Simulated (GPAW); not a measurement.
# KBr: convergence and level of theory in optics, part 2 of 2

Aim: to see which settings the spectrum of KBr depends on, and what each costs.

GPAW 26.7.0; DFT, LDA, plane-wave PAW (GPAW data sets), scalar-relativistic, RPA, optical limit.

So far, electronic dielectric constant ε∞, mean over x, y and z (by symmetry where fewer were run): step 4 (dielectric function, RPA) 2.47.

## (8) ALDA kernel

ALDA on top of RPA lets exchange and correlation respond too.

This step: DFT, LDA, plane-wave PAW (GPAW data sets), scalar-relativistic, linear-response TDDFT with the ALDA kernel, optical limit (GPAW 26.7.0).

The input, df.py:

```python
from gpaw.response.df import DielectricFunction

df = DielectricFunction('full.gpw', frequencies={'type': 'nonlinear', 'domega0': 0.03, 'omega2': 8},
                        ecut=50,
                        eta=0.1,
                        nbands=43,
                        txt='df.txt')
for direction in ['x']:
    df.get_dielectric_function(xc='ALDA', direction=direction, filename=f'df_{direction}.csv')
```

Run with:

```console
$ OMP_NUM_THREADS=1 python df.py
```

Output:

```text
Using integrator: PointIntegrator
NonLinearFrequencyDescriptor(from 0.000 to 62.602 eV, 493 points)
Nonperiodic BCs:  [False False False]
Using integrator: PointIntegrator
NonLinearFrequencyDescriptor(from 0.000 to 62.602 eV, 493 points)
Nonperiodic BCs:  [False False False]

Calculating chi0 body with:
    Ground state adapter containing:
    Number of spins: 1
    Number of kpoints: 4096
    Number of irreducible kpoints: 145
    Number of completely occupied states: 8
    Number of partially occupied states: 8

    Linear response parametrization:
    q_c: [0.0, 0.0, 0.0]
[...]
Calculating chi0 optical extensions with:
    Ground state adapter containing:
    Number of spins: 1
    Number of kpoints: 4096
    Number of irreducible kpoints: 145
    Number of completely occupied states: 8
    Number of partially occupied states: 8

    Linear response parametrization:
    Number of frequency points: 493
    Planewave cutoff: 50.0
    Number of bands: 43
    Number of planewaves: 59
    Broadening (eta): 0.1
Integrating chi0 head and wings.

Symmetries of q_c:
    Direct symmetries (Uq -> q): 48
    Indirect symmetries (TUq -> q): 0
In total 48 allowed symmetries.

145 groups of equivalent kpoints. 96.4599609375% reduction.

Integral kind: spectral function wings
```

Wall time 41 s (1 thread of Arm Neoverse V1, shared host); peak memory 0.61 GiB.

Read-outs, printed or worked out from the files:

| Property | Result |
| --- | --- |
| electronic dielectric constant ε∞, mean over x, y and z (by symmetry where fewer were run) | 2.688 |
| main peak of Im epsilon, first axis | 6.567 eV |
| centre of weight of the strongest loss peak in the window | 11.93 eV |

The Im ε has structure finer than the step of the table below, so its rows give means over 0.5 eV, whole bins alone (the curve runs from 0 to 19.9 eV). Peaks (eV: height): base run 6.99: 3.16, 9.68: 2.56, 16.23: 1.31; ALDA kernel 6.55: 3.91, 9.22: 3.26, 15.15: 1.22, 18.50: 0.961.

The runs together. Im ε against photon energy; means over each step:

| photon energy (eV) | base run | ALDA kernel |
| --- | --- | --- |
| 0.5 | 0.00227 | 0.00283 |
| 1.0 | 0.00471 | 0.00590 |
| 1.5 | 0.00754 | 0.00948 |
| 2.0 | 0.0111 | 0.0140 |
| 2.5 | 0.0161 | 0.0205 |
| 3.0 | 0.0241 | 0.0310 |
| 3.5 | 0.0416 | 0.0545 |
| 4.0 | 0.174 | 0.230 |
| 4.5 | 0.513 | 0.700 |
| 5.0 | 0.736 | 1.04 |
| 5.5 | 0.934 | 1.38 |
| 6.0 | 1.46 | 2.24 |
| 6.5 | 2.46 | 3.50 |
| 7.0 | 3.04 | 3.23 |
| 7.5 | 2.20 | 2.01 |
| 8.0 | 1.52 | 1.42 |
| 8.5 | 1.32 | 1.53 |
| 9.0 | 2.03 | 2.75 |
| 9.5 | 2.46 | 3.11 |
| 10.0 | 2.44 | 2.67 |
| 10.5 | 2.17 | 1.96 |
| 11.0 | 1.44 | 1.03 |
| 11.5 | 0.956 | 0.777 |
| 12.0 | 0.903 | 0.837 |
| 12.5 | 0.770 | 0.700 |
| 13.0 | 0.432 | 0.417 |
| 13.5 | 0.197 | 0.207 |
| 14.0 | 0.216 | 0.301 |
| 14.5 | 0.411 | 0.666 |
| 15.0 | 0.673 | 1.05 |
| 15.5 | 0.834 | 1.13 |
| 16.0 | 1.02 | 1.15 |
| 16.5 | 0.981 | 0.672 |
| 17.0 | 0.639 | 0.509 |
| 17.5 | 0.600 | 0.598 |
| 18.0 | 0.693 | 0.785 |
| 18.5 | 0.828 | 0.922 |
| 19.0 | 0.843 | 0.825 |
| 19.5 | 0.668 | 0.654 |

ε∞ goes from 2.47 to 2.69 and the main peak goes from 6.99 to 6.57 eV, at about the same cost with the bands' step included (this step alone took 41 s, against 38 s).

## (9) Broadening, 0.5 eV

Only the lines' width or shape changes, not the transitions.

This step: DFT, LDA, plane-wave PAW (GPAW data sets), scalar-relativistic, RPA, optical limit (GPAW 26.7.0).

The input, df.py:

```python
from gpaw.response.df import DielectricFunction

df = DielectricFunction('full.gpw', frequencies={'type': 'nonlinear', 'domega0': 0.03, 'omega2': 8},
                        ecut=50,
                        eta=0.5,
                        nbands=43,
                        txt='df.txt')
for direction in ['x']:
    df.get_dielectric_function(xc='RPA', direction=direction, filename=f'df_{direction}.csv')
```

Run with:

```console
$ OMP_NUM_THREADS=1 python df.py
```

Output:

```text
Using integrator: PointIntegrator
NonLinearFrequencyDescriptor(from 0.000 to 62.602 eV, 493 points)
Nonperiodic BCs:  [False False False]
Using integrator: PointIntegrator
NonLinearFrequencyDescriptor(from 0.000 to 62.602 eV, 493 points)
Nonperiodic BCs:  [False False False]

Calculating chi0 body with:
    Ground state adapter containing:
    Number of spins: 1
    Number of kpoints: 4096
    Number of irreducible kpoints: 145
    Number of completely occupied states: 8
    Number of partially occupied states: 8

    Linear response parametrization:
    q_c: [0.0, 0.0, 0.0]
[...]
Calculating chi0 optical extensions with:
    Ground state adapter containing:
    Number of spins: 1
    Number of kpoints: 4096
    Number of irreducible kpoints: 145
    Number of completely occupied states: 8
    Number of partially occupied states: 8

    Linear response parametrization:
    Number of frequency points: 493
    Planewave cutoff: 50.0
    Number of bands: 43
    Number of planewaves: 59
    Broadening (eta): 0.5
Integrating chi0 head and wings.

Symmetries of q_c:
    Direct symmetries (Uq -> q): 48
    Indirect symmetries (TUq -> q): 0
In total 48 allowed symmetries.

145 groups of equivalent kpoints. 96.4599609375% reduction.

Integral kind: spectral function wings
```

It took 38 s on 1 thread; peak memory 0.3 GiB.

Numbers from this step:

```
electronic dielectric constant ε∞, mean over x, y and z (by symmetry where fewer were run) : 2.467
main peak of Im epsilon, first axis                                                        : 6.976 eV
```

The Im ε has structure finer than the step of the table below, so its rows give means over 0.5 eV, whole bins alone (the curve runs from 0 to 19.9 eV). Peaks (eV: height): base run 6.99: 3.16, 9.68: 2.56, 16.23: 1.31; broadening, 0.5 eV 6.99: 2.25, 9.75: 2.08, 16.23: 0.884.

The runs together. Im ε against photon energy; means over each step:

| photon energy (eV) | base run | broadening, 0.5 eV |
| --- | --- | --- |
| 0.5 | 0.00227 | 0.0112 |
| 1.0 | 0.00471 | 0.0232 |
| 1.5 | 0.00754 | 0.0371 |
| 2.0 | 0.0111 | 0.0545 |
| 2.5 | 0.0161 | 0.0782 |
| 3.0 | 0.0241 | 0.115 |
| 3.5 | 0.0416 | 0.182 |
| 4.0 | 0.174 | 0.324 |
| 4.5 | 0.513 | 0.546 |
| 5.0 | 0.736 | 0.774 |
| 5.5 | 0.934 | 1.04 |
| 6.0 | 1.46 | 1.46 |
| 6.5 | 2.46 | 1.98 |
| 7.0 | 3.04 | 2.22 |
| 7.5 | 2.20 | 1.98 |
| 8.0 | 1.52 | 1.66 |
| 8.5 | 1.32 | 1.60 |
| 9.0 | 2.03 | 1.84 |
| 9.5 | 2.46 | 2.05 |
| 10.0 | 2.44 | 2.04 |
| 10.5 | 2.17 | 1.82 |
| 11.0 | 1.44 | 1.43 |
| 11.5 | 0.956 | 1.10 |
| 12.0 | 0.903 | 0.927 |
| 12.5 | 0.770 | 0.762 |
| 13.0 | 0.432 | 0.562 |
| 13.5 | 0.197 | 0.423 |
| 14.0 | 0.216 | 0.413 |
| 14.5 | 0.411 | 0.509 |
| 15.0 | 0.673 | 0.653 |
| 15.5 | 0.834 | 0.776 |
| 16.0 | 1.02 | 0.861 |
| 16.5 | 0.981 | 0.834 |
| 17.0 | 0.639 | 0.713 |
| 17.5 | 0.600 | 0.670 |
| 18.0 | 0.693 | 0.699 |
| 18.5 | 0.828 | 0.744 |
| 19.0 | 0.843 | 0.735 |
| 19.5 | 0.668 | 0.658 |

ε∞ stays at 2.47 and the main peak hardly moves (6.987 to 6.976 eV), at about the same cost with the bands' step included (this step alone took 38 s, against 38 s).

## (10) Cost and result

Missteps, static runs and runs along another axis are left out of this table.

Times include the step that made the bands; memory is that of the last step alone.

Times are for 1 thread of Arm Neoverse V1, shared host. Results by setting:

| no. | run | electronic dielectric constant ε∞, mean over x, y and z (by symmetry where fewer were run) | main peak of Im epsilon, first axis (eV) | time | memory (GiB) |
| --- | --- | --- | --- | --- | --- |
| 1 | dielectric function, RPA | 2.473 | 6.987 | 5.9 min | 0.3 |
| 2 | tetrahedron sum | 2.469 | 6.985 | 6 min | 0.3 |
| 3 | scissors of 1.5 eV | 2.278 | 8.492 | 5.9 min | 0.3 |
| 4 | ALDA kernel | 2.688 | 6.567 | 5.9 min | 0.61 |
| 5 | broadening, 0.5 eV | 2.467 | 6.976 | 5.9 min | 0.3 |

## (11) What came out

* electronic dielectric constant ε∞, mean over x, y and z (by symmetry where fewer were run) (RPA): 2.47
* main peak of Im epsilon, first axis: 6.99 eV

What this shows: ε∞, missteps apart, moves most in “ALDA kernel” (+9 %) and “scissors of 1.5 eV” (-8 %). It changes by under 1 % in “broadening, 0.5 eV” and “tetrahedron sum”. On the mesh the gap is 4.04 eV and the least direct gap 4.04 eV. Across the runs of step 10 the electronic dielectric constant ε∞, mean over x, y and z (by symmetry where fewer were run) runs from 2.28 (scissors of 1.5 eV) to 2.69 (ALDA kernel). In the base spectrum excitons and phonon-assisted transitions are missing; LDA gaps are as a rule too small, which pulls the onset down and ε∞ up. The sum runs over mesh points, so small or evenly spaced maxima can still be ripples of the mesh.

[Machine, clock and banner lines and Python warnings are left out of the logs.]

[Logs are printed without paths, hosts, clocks, repeated set-up lines and the standing remarks that a program may print on its own settings, such as how far it seeks lower states.]

[Hosts, paths, dates, database ids (printed as entryN), source tags and the programs' standing remarks are cut or masked in the printed files.]
